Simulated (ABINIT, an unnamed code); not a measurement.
**Quasiparticle gap of Al2O3 (R-3) in ABINIT**

Aim: the G0W0 gap of Al2O3 (R-3) on LDA, step by step.

Program: ABINIT 10.8.3. Level of theory: LDA and many-body steps on it, plane waves. Results are calculated unless marked as measured.

**1. The structure**

It takes space group R-3 (No. 148, trigonal). The conventional cell has a = 4.798 Å, b = 4.798 Å, c = 13.388 Å, α = 90.00°, β = 90.00°, γ = 120.00°. Nearest to Al lie 6 O at 1.91 Å. Nearest to Al lie 6 O at 1.92 Å. Al has 6 O at 1.83 to 2.00 Å nearest. Nearest to O lie 4 Al at 1.83 to 2.00 Å. Farther neighbours and most contacts between anions are not listed.

The cell and positions are those that the Materials Project relaxed with its own functionals (PBE, PBE+U or r2SCAN), kept fixed. This is not the form that Al2O3 usually takes at ambient conditions.

**2. Ground state**

This step: ABINIT 10.8.3; DFT, LDA, plane waves, norm-conserving pseudopotentials.

The ground-state density comes first.

run.abi reads:

```
acell 3*1.0 Angstrom
rprim 
  2.398800013908 1.384947833785 4.462708699993
  -2.398800013908 1.384947833785 4.462708699993
  0.000000000000 -2.769895667501 4.462708700014
ntypat 2
znucl 13 8
natom 10
typat 1 1 1 1 2 2 2 2 2 2
xred 
  0.000000000000 0.000000000000 0.000000000000
  0.500000000000 0.500000000000 0.500000000000
  0.693198150000 0.693198150000 0.693198150000
  0.306801850000 0.306801850000 0.306801850000
  0.396037710000 0.107972520000 0.720361470000
  0.892027480000 0.279638530000 0.603962290000
  0.279638530000 0.603962290000 0.892027480000
  0.720361470000 0.396037710000 0.107972520000
  0.107972520000 0.720361470000 0.396037710000
  0.603962290000 0.892027480000 0.279638530000
pp_dirpath "pseudos"
pseudos "Al.upf, O.upf"
ecut 36
ngkpt 6 6 6
nshiftk 1
shiftk 0 0 0
kptopt 1
chksymbreak 0
nband 33
occopt 1
tolvrs 1e-10
nstep 60
prtwf 0
optforces 0
optstress 0
indata_prefix "in"
outdata_prefix "out"
tmpdata_prefix "tmp"
```

Command:

```bash
OMP_NUM_THREADS=1 mpirun -n 4 abinit run.abi > log
```

Numbers of over 12 decimals in the logs are rounded to 6 here.

Output:

```text
.Version 10.8.3 of ABINIT. v10.8.2 released Aug 2026.

 Symmetries : space group R-3 (#148); Bravais hR (rhombohedral)
================================================================================
 Values of the parameters that define the memory need of the present run
     intxc =       0    ionmov =       0      iscf =       7    lmnmax =       6
     lnmax =       6     mgfft =      54  mpssoang =       3    mqgrid =    3001
     natom =      10  nloc_mem =       1    nspden =       1   nspinor =       1
    nsppol =       1      nsym =       6    n1xccc =    2501    ntypat =       2
    occopt =       1   xclevel =       1
-    mband =          33        mffmem =           1         mkmem =          10
       mpw =        6215          nfft =      157464          nkpt =          40
================================================================================
  Rough estimation (10% accuracy) of disk space for files :
================================================================================

--------------------------------------------------------------------------------
------------- Echo of variables that govern the present computation ------------
--------------------------------------------------------------------------------
 -outvars: echo values of preprocessed input variables --------
            acell      1.8897261259E+00  1.8897261259E+00  1.8897261259E+00 Bohr

      chksymbreak           0
             ecut      3.60000000E+01 Hartree
-          fftalg         312

              ixc       -1012
              kpt      0.00000000E+00  0.00000000E+00  0.00000000E+00
                       1.66666667E-01  0.00000000E+00  0.00000000E+00
                       3.33333333E-01  0.00000000E+00  0.00000000E+00
                       5.00000000E-01  0.00000000E+00  0.00000000E+00
                       1.66666667E-01  1.66666667E-01  0.00000000E+00
                       3.33333333E-01  1.66666667E-01  0.00000000E+00
                       5.00000000E-01  1.66666667E-01  0.00000000E+00
                      -3.33333333E-01  1.66666667E-01  0.00000000E+00
                      -1.66666667E-01  1.66666667E-01  0.00000000E+00
   [... 29 further rows ...]
                      -3.33333333E-01  5.00000000E-01  3.33333333E-01
                       5.00000000E-01  5.00000000E-01  5.00000000E-01
         kptrlatt        6    0    0      0    6    0      0    0    6
          kptrlen      5.43969007E+01
P           mkmem          10
            natom          10
            nband          33
            ngfft          54      54      54
             nkpt          40
            nstep          60
             nsym           6
           ntypat           2
              occ      2.000000  2.000000  2.000000  2.000000  2.000000  2.000000
                       2.000000  2.000000  2.000000  2.000000  2.000000  2.000000
                       2.000000  2.000000  2.000000  2.000000  2.000000  2.000000
                       2.000000  2.000000  2.000000  2.000000  2.000000  2.000000
                       0.000000  0.000000  0.000000  0.000000  0.000000  0.000000
[...]
optforces           0
        optstress           0
            prtwf           0
            rprim      2.3988000139E+00  1.3849478338E+00  4.4627087000E+00
[...]
spgroup         148

           tolvrs      1.00000000E-10

             xred      0.0000000000E+00  0.0000000000E+00  0.0000000000E+00
[...]
znucl       13.00000    8.00000

================================================================================

 chkinp: Checking input parameters for consistency.

================================================================================
== DATASET  1 ==================================================================
-   mpi_nproc: 4, omp_nthreads: 1 (-1 if OMP is not activated)

--- !DatasetInfo
iteration_state: {dtset: 1, }
dimensions: {natom: 10, nkpt: 40, mband: 33, nsppol: 1, nspinor: 1, nspden: 1, mpw: 6215, }
cutoff_energies: {ecut:  36.0, pawecutdg:  -1.0, }
electrons: {nelect:   4.80000000E+01, charge:   0.00000000E+00, occopt:   1.00000000E+00, tsmear:   1.00000000E-02, }

 Real(R)+Recip(G) space primitive vectors, cartesian coordinates (Bohr,Bohr^-1):
 R(1)=  4.5330751  2.6171721  8.4332972  G(1)=  0.1103004  0.0636820  0.0395259
 R(2)= -4.5330751  2.6171721  8.4332972  G(2)= -0.1103004  0.0636820  0.0395259
 R(3)=  0.0000000 -5.2343442  8.4332972  G(3)=  0.0000000 -0.1273639  0.0395259
 Unit cell volume ucvol=  6.0030761E+02 bohr^3
 Angles (23,13,12)=  5.43490362E+01  5.43490362E+01  5.43490362E+01 degrees

 getcut: wavevector=  0.0000  0.0000  0.0000  ngfft=  54  54  54
         ecut(hartree)=     36.000   => boxcut(ratio)=   2.01448

--- Pseudopotential description ------------------------------------------------
- Al Generated using ONCVPSP code by D. R. Hamann
- 13.00000   3.00000  180309                  znucl, zion, pspdat
12 -1012 2 -1 1854                            pspcod,pspxc,lmax,lloc,mmax
     nproj     2     2     2
  pspatm : epsatm=    0.57439143
         --- l  ekb(1:nproj) -->
[...]
pspatm: atomic psp has been read  and splines computed

- O Generated using ONCVPSP code by D. R. Hamann
-  8.00000   6.00000  201201                  znucl, zion, pspdat
12 -1012 2 -1 926                             pspcod,pspxc,lmax,lloc,mmax
     nproj     2     2     1
  pspatm : epsatm=    6.27558587
         --- l  ekb(1:nproj) -->
[...]
2   -1.033686
 pspatm: atomic psp has been read  and splines computed

   1.91765189E+03                                ecore*ucvol(ha*bohr**3)
--------------------------------------------------------------------------------

_setup2: Arith. and geom. avg. npw (full set) are    6193.523    6193.514

================================================================================

--- !BeginCycle
iteration_state: {dtset: 1, }
solver: {iscf: 7, nstep: 60, nline: 4, wfoptalg: 0, }
tolerances: {tolvrs: 1.00E-10, }

     iter   Etot(hartree)      deltaE(h)  residm     vres2
 ETOT  1  -108.59888451476    -1.086E+02 1.315E-01 1.624E+03
 ETOT  2  -108.73282129672    -1.339E-01 1.529E-02 1.300E+03
 ETOT  3  -109.16775474876    -4.349E-01 1.332E-02 1.186E+01
 ETOT  4  -109.17126167983    -3.507E-03 4.907E-03 2.103E-01
 ETOT  5  -109.17128212038    -2.044E-05 2.053E-03 1.187E-02
 ETOT  6  -109.17128386858    -1.748E-06 1.350E-03 3.511E-04
 ETOT  7  -109.17128390108    -3.250E-08 1.019E-03 2.627E-06
 ETOT  8  -109.17128390136    -2.874E-10 8.270E-04 3.887E-08
 ETOT  9  -109.17128390137    -5.087E-12 6.055E-04 9.398E-10
 ETOT 10  -109.17128390137    -2.117E-12 4.618E-04 1.926E-11

 At SCF step   10       vres2   =  1.93E-11 < tolvrs=  1.00E-10 =>converged.

--- !ResultsGS
iteration_state: {dtset: 1, }
comment   : Summary of ground state results
lattice_vectors:
- [  4.5330751,   2.6171721,   8.4332972, ]
- [ -4.5330751,   2.6171721,   8.4332972, ]
- [  0.0000000,  -5.2343442,   8.4332972, ]
lattice_lengths: [   9.92567,    9.92567,    9.92567, ]
lattice_angles: [ 54.349,  54.349,  54.349, ] # degrees, (23, 13, 12)
lattice_volume:   6.0030761E+02
convergence: {deltae: -2.117E-12, res2:  1.926E-11, residm:  4.618E-04, diffor:  0.000E+00, }
etotal    :  -1.09171284E+02
entropy   :   0.00000000E+00
fermie    :   1.75346571E-01
cartesian_stress_tensor: null
pressure_GPa: null
xred      :
- [  0.0000E+00,   0.0000E+00,   0.0000E+00, Al]
- [  5.0000E-01,   5.0000E-01,   5.0000E-01, Al]
- [  6.9320E-01,   6.9320E-01,   6.9320E-01, Al]
- [  3.0680E-01,   3.0680E-01,   3.0680E-01, Al]
- [  3.9604E-01,   1.0797E-01,   7.2036E-01,  O]
- [  8.9203E-01,   2.7964E-01,   6.0396E-01,  O]
- [  2.7964E-01,   6.0396E-01,   8.9203E-01,  O]
- [  7.2036E-01,   3.9604E-01,   1.0797E-01,  O]
- [  1.0797E-01,   7.2036E-01,   3.9604E-01,  O]
- [  6.0396E-01,   8.9203E-01,   2.7964E-01,  O]
cartesian_forces: null
force_length_stats: {min: null, max: null, mean: null, }

 Integrated electronic density in atomic spheres:
 ------------------------------------------------
 Atom  Sphere_radius  Integrated_density
[...]
================================================================================

 ----iterations are completed or convergence reached----

 Mean square residual over all n,k,spin=   35.309E-07; max=  46.178E-05
 reduced coordinates (array xred) for   10 atoms
[...]
0.892027480000      0.279638530000      0.603962290000
       0.279638530000      0.603962290000      0.892027480000
       0.720361470000      0.396037710000      0.107972520000
       0.107972520000      0.720361470000      0.396037710000
       0.603962290000      0.892027480000      0.279638530000
 rms dE/dt=  0.0000E+00; max dE/dt=  0.0000E+00; dE/dt below (all hartree)
    1       0.000000000000      0.000000000000      0.000000000000
    2       0.000000000000      0.000000000000      0.000000000000
    3       0.000000000000      0.000000000000      0.000000000000
    4       0.000000000000      0.000000000000      0.000000000000
    5       0.000000000000      0.000000000000      0.000000000000
    6       0.000000000000      0.000000000000      0.000000000000
    7       0.000000000000      0.000000000000      0.000000000000
    8       0.000000000000      0.000000000000      0.000000000000
    9       0.000000000000      0.000000000000      0.000000000000
   10       0.000000000000      0.000000000000      0.000000000000

 cartesian coordinates (angstrom) at end:
[...]
6      1.468999    -0.050216     7.924112
    7     -0.777988    -1.247082     7.924112
    8      0.777988     1.247082     5.464014
    9     -1.468999     0.050216     5.464014
   10     -0.691011     1.297298     7.924112
 length scales=  1.889726125908  1.889726125908  1.889726125908 bohr
              =  1.000000000000  1.000000000000  1.000000000000 angstroms
 prteigrs : about to open file out_EIG
 Fermi (or HOMO) energy (hartree) =   0.17535   Average Vxc (hartree)=  -0.42567
 Eigenvalues (hartree) for nkpt=  40  k points:
 kpt#   1, nband= 33, wtk=  0.00463, kpt=  0.0000  0.0000  0.0000 (reduced coord)
  -0.52069   -0.42925   -0.41595   -0.41595   -0.41542   -0.41542   -0.06985   -0.02861
  -0.01322   -0.01322   -0.00243    0.00976    0.00976    0.06124    0.07138    0.12388
   0.12388    0.13893    0.13893    0.14704    0.14704    0.17363    0.17472    0.17472
   0.39686    0.50148    0.56696    0.59884    0.59971    0.59971    0.62220    0.63792
   0.63797
 prteigrs : prtvol=0 or 1, do not print more k-points.

--- !EnergyTerms
iteration_state     : {dtset: 1, }
comment             : Components of total free energy in Hartree
kinetic             :  7.18734521784135E+01
hartree             :  2.87191602660275E+01
xc                  : -2.99036960069564E+01
Ewald energy        : -8.44268001727451E+01
psp_core            :  3.19444872681603E+00
local_psp           : -8.34933013147134E+01
non_local_psp       : -1.51345475782125E+01
total_energy        : -1.09171283901370E+02
total_energy_eV     : -2.97070197320983E+03
band_energy         : -2.53578939264722E+00

== END DATASET(S) ==============================================================
================================================================================

 -outvars: echo values of variables after computation  --------
           etotal     -1.0917128390E+02
            nband          33
             nkpt          40
          spgroup         148
 [... the other variables as echoed above ...]

 Calculation completed.
```

The job ended after 1.7 min (4 MPI ranks of Arm Neoverse V1, shared host; peak memory 0.54 GiB; 6.9 min of CPU time).

This step gave:

* total energy: -2970.7020 eV
* gap: 6.028 eV
* k of the valence top: 0.1667, 0.1667, 0.1667
* k of the conduction bottom: 0, 0, 0
* least direct gap: 6.045 eV

The gap is indirect, with the least direct gap 0.017 eV higher.

**3. Empty states on the mesh, 2×2×2 mesh, 184 bands**

The sums over transitions need many empty states on a uniform mesh; this step solves for them.

Changes to run.abi since step 2:

```diff
@@ -23,3 +23,3 @@
 ecut 36
-ngkpt 6 6 6
+ngkpt 2 2 2
 nshiftk 1
@@ -28,9 +28,10 @@
 chksymbreak 0
-nband 33
-occopt 1
-tolvrs 1e-10
+iscf -2
+irdden 1
+istwfk *1
+nband 184
+nbdbuf 16
+tolwfr 1e-09
 nstep 60
-prtwf 0
-optforces 0
-optstress 0
+prtvol 0
 indata_prefix "in"
```

Output:

```text
.Version 10.8.3 of ABINIT. v10.8.2 released Aug 2026.

 Symmetries : space group R-3 (#148); Bravais hR (rhombohedral)
[... echo of the input left out ...]
== DATASET  1 ==================================================================
-   mpi_nproc: 4, omp_nthreads: 1 (-1 if OMP is not activated)

--- !DatasetInfo
iteration_state: {dtset: 1, }
dimensions: {natom: 10, nkpt: 4, mband: 184, nsppol: 1, nspinor: 1, nspden: 1, mpw: 6226, }
cutoff_energies: {ecut:  36.0, pawecutdg:  -1.0, }
electrons: {nelect:   4.80000000E+01, charge:   0.00000000E+00, occopt:   1.00000000E+00, tsmear:   1.00000000E-02, }

 Real(R)+Recip(G) space primitive vectors, cartesian coordinates (Bohr,Bohr^-1):
 R(1)=  4.5330751  2.6171721  8.4332972  G(1)=  0.1103004  0.0636820  0.0395259
 R(2)= -4.5330751  2.6171721  8.4332972  G(2)= -0.1103004  0.0636820  0.0395259
 R(3)=  0.0000000 -5.2343442  8.4332972  G(3)=  0.0000000 -0.1273639  0.0395259
 Unit cell volume ucvol=  6.0030761E+02 bohr^3
 Angles (23,13,12)=  5.43490362E+01  5.43490362E+01  5.43490362E+01 degrees

 getcut: wavevector=  0.0000  0.0000  0.0000  ngfft=  54  54  54
         ecut(hartree)=     36.000   => boxcut(ratio)=   2.01448

--- Pseudopotential description ------------------------------------------------
- Al Generated using ONCVPSP code by D. R. Hamann
- 13.00000   3.00000  180309                  znucl, zion, pspdat
12 -1012 2 -1 1854                            pspcod,pspxc,lmax,lloc,mmax
     nproj     2     2     2
  pspatm : epsatm=    0.57439143
         --- l  ekb(1:nproj) -->
             0    5.725870    0.726131
             1    6.190420    0.914022
             2   -4.229503   -0.925599
 pspatm: atomic psp has been read  and splines computed

- O Generated using ONCVPSP code by D. R. Hamann
-  8.00000   6.00000  201201                  znucl, zion, pspdat
12 -1012 2 -1 926                             pspcod,pspxc,lmax,lloc,mmax
     nproj     2     2     1
  pspatm : epsatm=    6.27558587
         --- l  ekb(1:nproj) -->
[...]
2   -1.033686
 pspatm: atomic psp has been read  and splines computed

--------------------------------------------------------------------------------

================================================================================
 prteigrs : about to open file out_EIG
 Non-SCF case, kpt    1 (  0.00000  0.00000  0.00000), residuals and eigenvalues=
  1.26E-10  1.72E-10  2.23E-10  2.39E-10  5.33E-10  7.86E-10  2.13E-10  2.14E-10
  2.27E-10  8.91E-10  2.00E-10  1.36E-10  3.99E-10  1.90E-10  6.54E-11  1.55E-10
  2.04E-10  2.34E-10  2.36E-10  9.45E-11  1.43E-10  5.63E-11  2.19E-10  7.02E-10
[...]
-5.2069E-01 -4.2925E-01 -4.1595E-01 -4.1595E-01 -4.1542E-01 -4.1542E-01
 -6.9847E-02 -2.8606E-02 -1.3224E-02 -1.3224E-02 -2.4338E-03  9.7578E-03
  9.7578E-03  6.1241E-02  7.1382E-02  1.2388E-01  1.2388E-01  1.3893E-01
[...]
2.8287E+00  2.8411E+00  2.8765E+00  2.8809E+00  2.8809E+00  2.9157E+00
  2.9157E+00  2.9314E+00  2.9441E+00  2.9442E+00  2.9469E+00  2.9479E+00
  2.9479E+00  2.9653E+00  2.9742E+00  3.0169E+00
 prteigrs : prtvol=0 or 1, do not print more k-points.

--- !ResultsGS
iteration_state: {dtset: 1, }
comment   : Summary of ground state results
lattice_vectors:
- [  4.5330751,   2.6171721,   8.4332972, ]
- [ -4.5330751,   2.6171721,   8.4332972, ]
- [  0.0000000,  -5.2343442,   8.4332972, ]
lattice_lengths: [   9.92567,    9.92567,    9.92567, ]
lattice_angles: [ 54.349,  54.349,  54.349, ] # degrees, (23, 13, 12)
lattice_volume:   6.0030761E+02
convergence: {deltae:  0.000E+00, res2:  0.000E+00, residm:  9.946E-10, diffor:  0.000E+00, }
etotal    :  -1.09171284E+02
entropy   :   0.00000000E+00
fermie    :   1.75346571E-01
cartesian_stress_tensor: null
pressure_GPa: null
xred      :
- [  0.0000E+00,   0.0000E+00,   0.0000E+00, Al]
- [  5.0000E-01,   5.0000E-01,   5.0000E-01, Al]
- [  6.9320E-01,   6.9320E-01,   6.9320E-01, Al]
- [  3.0680E-01,   3.0680E-01,   3.0680E-01, Al]
- [  3.9604E-01,   1.0797E-01,   7.2036E-01,  O]
- [  8.9203E-01,   2.7964E-01,   6.0396E-01,  O]
- [  2.7964E-01,   6.0396E-01,   8.9203E-01,  O]
- [  7.2036E-01,   3.9604E-01,   1.0797E-01,  O]
- [  1.0797E-01,   7.2036E-01,   3.9604E-01,  O]
- [  6.0396E-01,   8.9203E-01,   2.7964E-01,  O]
cartesian_forces: null
force_length_stats: {min: null, max: null, mean: null, }

 Integrated electronic density in atomic spheres:
 ------------------------------------------------
 Atom  Sphere_radius  Integrated_density
[...]
================================================================================

 ----iterations are completed or convergence reached----

 Mean square residual over all n,k,spin=   40.752E-11; max=  99.461E-11
 reduced coordinates (array xred) for   10 atoms
[...]
0.107972520000      0.720361470000      0.396037710000
       0.603962290000      0.892027480000      0.279638530000

 cartesian coordinates (angstrom) at end:
    1      0.000000     0.000000     0.000000
    2      0.000000     3.45e-11     6.694063
[...]
9     -1.468999     0.050216     5.464014
   10     -0.691011     1.297298     7.924112
 length scales=  1.889726125908  1.889726125908  1.889726125908 bohr
              =  1.000000000000  1.000000000000  1.000000000000 angstroms
 prteigrs : about to open file out_EIG
 Eigenvalues (hartree) for nkpt=   4  k points:
 kpt#   1, nband=184, wtk=  0.12500, kpt=  0.0000  0.0000  0.0000 (reduced coord)
[...]
2.82871    2.84113    2.87649    2.88086    2.88086    2.91569    2.91569    2.93140
   2.94415    2.94416    2.94694    2.94794    2.94795    2.96529    2.97415    3.01695
 prteigrs : prtvol=0 or 1, do not print more k-points.

== END DATASET(S) ==============================================================
================================================================================

 -outvars: echo values of variables after computation  --------
            nband         184
             nkpt           4
          spgroup         148
 [... the other variables as echoed above ...]

 Calculation completed.
```

Run time: 53 s. Hardware: 4 MPI ranks; peak memory 0.46 GiB.

This step gave:

| Quantity | Value |
| --- | --- |
| gap | 6.045 eV |
| k of the valence top | 0, 0, 0 |
| k of the conduction bottom | 0, 0, 0 |
| least direct gap | 6.045 eV |
| k points computed | 4 |
| lowest point of the top converged band, above the valence top | 70.5782 eV |

On this mesh the gap is 6.045 eV.

(Part 1 of 2 ends here.)

[Paths, hosts, dates, memory and timing lines, banners, echoed tables and standing remarks are left out of the program output.]

[Logs are printed without paths, hosts, clocks, repeated set-up lines and the standing remarks that a program may print on its own settings, such as how far it seeks lower states.]

[Runs of the session that timed out or met a known fault of the program may be left out.]

[Hosts, paths, dates, database ids (printed as entryN), source tags and the programs' standing remarks are cut or masked in the printed files.]

[G0W0 gaps are taken among the corrected bands and points alone; a level outside them can change the order at an edge.]

[Where the unnamed code stands beside ABINIT at settings called matched, ABINIT's density can come from a denser mesh and the files from another edition; pairs whose starting gaps differed by over 0.03 eV were left out, so agreement reads better than it is.]
